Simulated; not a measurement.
# Charge state 0 of V_F in LiF (Fm-3m), part 2 of 2

One charge state (0) of a vacancy in LiF (Fm-3m), run in a cell of 54 host atoms with 1 F taken out.

Plane-wave PAW DFT, PBEsol; relaxation and single points of a defect supercell.

So far: The starting structure; Relaxation, PBEsol.

**3. Single point on the relaxed structure**

Level of this step: plane-wave PAW DFT, PBEsol; single point of a neutral defect supercell on the structure relaxed with PBEsol; PAW set soft_1.

The relaxed structure is kept and the sampling changed to a 2×2×2 shifted mesh. This run also reports how far each state near the gap is spread, and the spin density at the nuclei.

The sampling is now a 2×2×2 shifted mesh.

Input file q0_M1.point/input.yaml:

```yaml
crystal:
  checkpoint: "../q0_M1.relax.run"
  host: checkpoint
basis:
  ecutwfc: 420
  xc_grid: 2
hamiltonian:
  xc: pbesol
  pseudopotentials: { kind: paw, paw: { folder: soft_1 }, xc_functional: pbe }
kpoints:
  mp_grid: { grid: [2, 2, 2], shift: [0.5, 0.5, 0.5] }
magnetization:
  spin_polarized: true
  initial_magnetization: 1
  spin_locking: { lock_magnetization: hard }
scf:
  occupations: { method: fermi_dirac, width: 0.01 }
  max_iter: 100
output:
  forces: true
  eigenvalues: true
  charged_corrections:
    epsilon: 2.09
    static_epsilon: 9.46
    defect_position: [0.5, 0.5, 0.5]
  eigenstates: { localisation: true }
  populations: true
  efg: {}
checkpoint:
  read: "../q0_M1.relax.run"
  write: "../q0_M1.point.run"
  compress: false
  write_wavefunctions: false
  write_every: 100000
```

Launch:

```bash
$ dft run input.yaml --threads 4 --pin off --max-ram 7536MiB --backend cpu --events-out ev --progress --plain --runs-dir out
```

Numbers of over 12 decimals in the logs are rounded to 6 here.

The program printed:

```text
[...]
crystal.checkpoint: the structure is that of <dir>, a `relax` run, at its step 4: its result, under pbesol at a charge of 0 e; 53 atoms read, 0 with a starting moment; crystal.structure_sha256 for this input is
[...]
Crystal: 53 atoms, lattice volume = 414.893 Å³
Basis set: ecut = 420 eV, 7991 PW (Γ), exchange–correlation on 120×120×120 points (8 copies of the dense FFT grid, shifted against one another)
Bands: 185, of which v1, the nominal top of the filled ones, is band 132 counted from 1 (131 counted from 0)
Symmetry: 1 space group operations
[...]
k-points: 4 of 8 (time reversal used)
[...]
Starting moments: Σ|m| = 1 μB on 53 of 53 sites; this step starts from the density that it was given
[...]
SCF iter   7: F=-26372.246339 eV  HF=-26372.246339 eV  |F-HF|=1.11e-9  |Δ(HF+E_count)|=   5.70e-9  Δρ=4.32e-7 (↑3.46e-7 ↓4.32e-7)  dr2=1.99e-9  dr2_m=1.43e-10  M=1.000 μB ∫|m|=1.010 μB  ethr=1.07e-11  ⟨swp⟩=3.5  Hψ=3057  notcnv=0
SCF 1 converged in 7 iterations: F = -26372.246339 eV  dr2 = 1.99e-9
[...]
SCF converged after 7 iterations
Stability checked in part: among states of this total moment the steps that led to this state did not find it unstable. No probe was made; neither looks for a lower state of another moment (fixed_total_moment; see scf.lower_state_search)
Magnetization: 1.0000 μB (132.0000 up, 131.0000 down)
Absolute magnetization: 1.0093 μB (∫|ρ↑−ρ↓|, with the PAW one-centre terms)
[...]
Per-site moments (μB) at R_I (Å): [(3.3235609565084175e-5, 0.812411), (0.000143159, 0.813517), (0.0002821, 0.811890), [... 50 left out ...]
Free energy (F): -26372.246339 eV
[...]
Internal energy: -26372.246339 eV  (E = F + TS)
E sigma→0 (E₀):  -26372.246339 eV
Fermi energy:    8.122233 (↑ 9.145691, ↓ 5.066500) eV
[...]
--- Forces (eV/Å), atoms counted from 1 ---
  atom   1  Li     0.00142029    -0.00017488    -0.00286322
  atom   2  F     -0.00547129    -0.00510987    -0.00336314
  [... 21 atoms left out ...]
  atom  24  F     -0.00043579    -0.00387027     0.00681749
  [... 3 atoms left out ...]
  atom  28  Li    -0.00225349    -0.00194838     0.00855691
  atom  29  F     -0.00747855    -0.00368329     0.00406845
  [... 2 atoms left out ...]
  atom  32  Li    -0.00058031     0.00859763    -0.00248899
  [... 1 atom left out ...]
  atom  34  Li    -0.00874497    -0.00130109    -0.00566603
  [... 4 atoms left out ...]
  atom  39  F      0.00313714    -0.00313495     0.00291328
  [... 4 atoms left out ...]
  atom  44  Li     0.00739435     0.00318452     0.00109292
  atom  45  F     -0.00357704    -0.00426545    -0.00316366
  atom  46  Li    -0.00079193    -0.00908953    -0.00579907
  [... 3 atoms left out ...]
  atom  50  Li    -0.00034541    -0.00290830    -0.00630437
  [... 3 atoms left out ...]
  max |Σ_I F_I| component: 1.93e-7 eV/Å
--- PAW observables at the nuclei: V_zz in 10²¹ V/m², potentials from the cell's mean, atoms counted from 1 ---
  [... 46 lines on atoms farther from the defect left out ...]
  atom  24  F  V_zz =    +0.118371   η = 0.9013   by run symmetry: allowed
            electrostatic potential = -734.887064 V   contact ρ = 3114.908199 e/Å³   contact ρ_s (e/Å³): all electrons +0.198776, valence +0.219806
  [... 6 lines on atoms farther from the defect left out ...]
  atom  28  Li V_zz =    -0.015018   η = 0.0870   by run symmetry: allowed
[...]
atom  29  F  V_zz =    +0.117513   η = 0.9237   by run symmetry: allowed
[...]
atom  32  Li V_zz =    -0.014921   η = 0.0477   by run symmetry: allowed
[...]
atom  34  Li V_zz =    -0.015467   η = 0.0169   by run symmetry: allowed
[...]
atom  39  F  V_zz =    +0.116656   η = 0.9292   by run symmetry: allowed
[...]
atom  44  Li V_zz =    -0.014684   η = 0.0184   by run symmetry: allowed
[...]
atom  45  F  V_zz =    +0.117677   η = 0.9457   by run symmetry: allowed
[...]
atom  46  Li V_zz =    -0.015355   η = 0.0146   by run symmetry: allowed
[...]
atom  50  Li V_zz =    -0.014902   η = 0.0807   by run symmetry: allowed
[...]
--- Band table (eV; the first three rows and the last of 8) ---
[...]
[... further k-points left out ...]
--- Löwdin populations: 53 sites ---
  site symbol       q [e]    m [muB]
     0     Li      2.2200     0.0007
     1      F      7.7209     0.0003
  [... 21 atoms left out ...]
    23      F      7.7235     0.0092
  [... 3 atoms left out ...]
    27     Li      2.2940     0.1002
    28      F      7.7235     0.0092
  [... 2 atoms left out ...]
    31     Li      2.2939     0.1001
  [... 1 atom left out ...]
    33     Li      2.2940     0.1001
  [... 4 atoms left out ...]
    38      F      7.7235     0.0092
  [... 4 atoms left out ...]
    43     Li      2.2940     0.1001
    44      F      7.7235     0.0092
    45     Li      2.2939     0.1000
  [... 3 atoms left out ...]
    49     Li      2.2939     0.1000
  [... 3 atoms left out ...]
  spilling = 0.006804 (of n_electrons = 263.000000)
```

Wall time 56 s (4 threads of Arm Neoverse V1, shared host); peak memory 1.8 GiB.

In the SCF lines HF is the Harris–Foulkes energy and dr2 the Hartree energy of the density residual, in eV; the loop may stop once dr2 is under the threshold and the program's other checks hold. Hψ counts applications of the Hamiltonian.

Under PBEsol at a 2×2×2 shifted mesh the largest force component on this structure is 0.01 eV/Å.

From eigenstates.tsv, first k-point; energies on the run's zero. The participation number counts the atoms that a state is spread over, of 53; bands count from 0.

```
spin  band  energy (eV)  occupation  participation  largest share on  share
down   125        0.980        1.00           17.8               F47   0.10
down   126        1.003        1.00           24.4               F24   0.06
down   127        1.032        1.00           23.3                F2   0.07
down   128        1.033        1.00           23.2                F2   0.07
down   129        1.131        1.00           26.0                F8   0.05
down   130        1.131        1.00           26.0               F20   0.05
down   131        8.990        0.00           11.3              Li28   0.12
down   132       11.116        0.00           48.5               Li1   0.03
down   133       11.831        0.00           49.4               F10   0.03
down   134       12.186        0.00           42.3               F43   0.04
down   135       12.187        0.00           42.3               F39   0.04
  up   126        0.994        1.00           24.8               F24   0.05
  up   127        1.025        1.00           23.8                F2   0.07
  up   128        1.026        1.00           23.6                F2   0.07
  up   129        1.127        1.00           25.7                F8   0.05
  up   130        1.127        1.00           25.7               F20   0.05
  up   131        7.139        1.00            9.6              Li28   0.13
  up   132       11.037        0.00           50.1               Li1   0.03
  up   133       11.642        0.00           39.4              Li32   0.04
  up   134       11.915        0.00           27.2              Li50   0.08
  up   135       11.916        0.00           27.3              Li32   0.08
  up   136       12.161        0.00           50.4               F53   0.03
```

Under PBEsol at the first k-point of a 2×2×2 shifted mesh, the highest filled state is spin up, spread over 10 of 53 atoms, and the lowest empty one, 1.85 eV above it, is spin down, spread over 11 of 53 atoms.

Valence electrons by atom (Löwdin), nearest atoms first, with the excess over far atoms of the same element, which can also hold differences between inequivalent host sites (the log counts sites from 0):

```
atom  distance from the centre (Å)  electrons  excess
Li46                          2.00      2.294   0.072
Li50                          2.00      2.294   0.072
Li44                          2.00      2.294   0.072
Li34                          2.00      2.294   0.072
Li28                          2.00      2.294   0.072
Li32                          2.01      2.294   0.072
 F45                          2.80      7.724   0.002
 F39                          2.80      7.724   0.002
```

The atoms' spheres hold 0.20 of the 1 μB, none over 0.02 μB.

Isotropic hyperfine couplings from the contact spin densities (Fermi contact term with core polarisation, no dipolar part), the largest:

```
atom  isotope  distance from the centre (Å)  contact spin density (e/Å³)  A (MHz)
 F26      19F                          2.80                        0.200    124.8
 F29      19F                          2.80                        0.200    124.7
 F10      19F                          2.80                        0.200    124.7
 F22      19F                          2.80                        0.200    124.7
 F45      19F                          2.80                        0.200    124.6
 F33      19F                          2.80                        0.200    124.6
 F12      19F                          2.80                        0.199    124.1
 F39      19F                          2.80                        0.199    124.0
 F31      19F                          2.80                        0.199    124.0
 F16      19F                          2.80                        0.199    123.9
```

From the caveats of place-levels on the PBEsol run of this state at a 2×2×2 shifted mesh, each cut to its opening words:

- charge 0 (1 μB): its alignment with the host at atomic sites is doubtful: the cell is too small to show whether the defect's potential has decayed: take a larger one

**4. Outcome**

| Item | Value |
| --- | --- |
| charge | 0 |
| total moment | 1.00 μB, locked in the input |
| energy gained in the first finished relaxation of this state as set up | 0.33 eV, from the randomly displaced start |
| largest displacement from the ideal sites | 0.03 Å |
| atoms nearest to the centre | Li 2.00, Li 2.00, Li 2.00, Li 2.00, Li 2.00, Li 2.01 Å |
| highest filled state at the first k-point | spin up, spread over 10 of 53 atoms |
| lowest empty state at the first k-point | 1.85 eV above it, spin down, spread over 11 of 53 atoms |
| largest contact hyperfine coupling | 125 MHz (19F, F26) |

What this shows: At charge 0 the cell relaxes by 0.33 eV from its start (a figure that depends in part on that start) in its first finished relaxation; after the last one (PBEsol) atoms stand up to 0.03 Å from the ideal sites; at the first k-point the highest filled state is spread over 10 of 53 atoms and the lowest empty one lies 1.85 eV above it. place-levels (PBEsol) holds charge 0 at 1 μB, and puts (+1/0) at 6.07 eV and (0/−1) at 7.66 eV above the valence top, with a gap of 9.48 eV. The energy fell by 0.328 eV from the randomly displaced start; against the sites as typed, Li32 ends farthest off, by 0.03 Å. Limits: the images are only 8.4 Å apart; PBEsol makes the gap too small and tends to spread out bound carriers.

[Logs are printed without paths, hosts, clocks, repeated set-up lines and the standing remarks that a program may print on its own settings, such as how far it seeks lower states.]

[Hosts, paths, dates, database ids (printed as entryN), source tags and the programs' standing remarks are cut or masked in the printed files.]

[A defect's name tells the site on which it was built; relaxed atoms can leave that site.]

[For some hosts the program warned that the k-mesh of the response run may be too coarse for force constants and the static dielectric constant; such warnings are not shown here.]
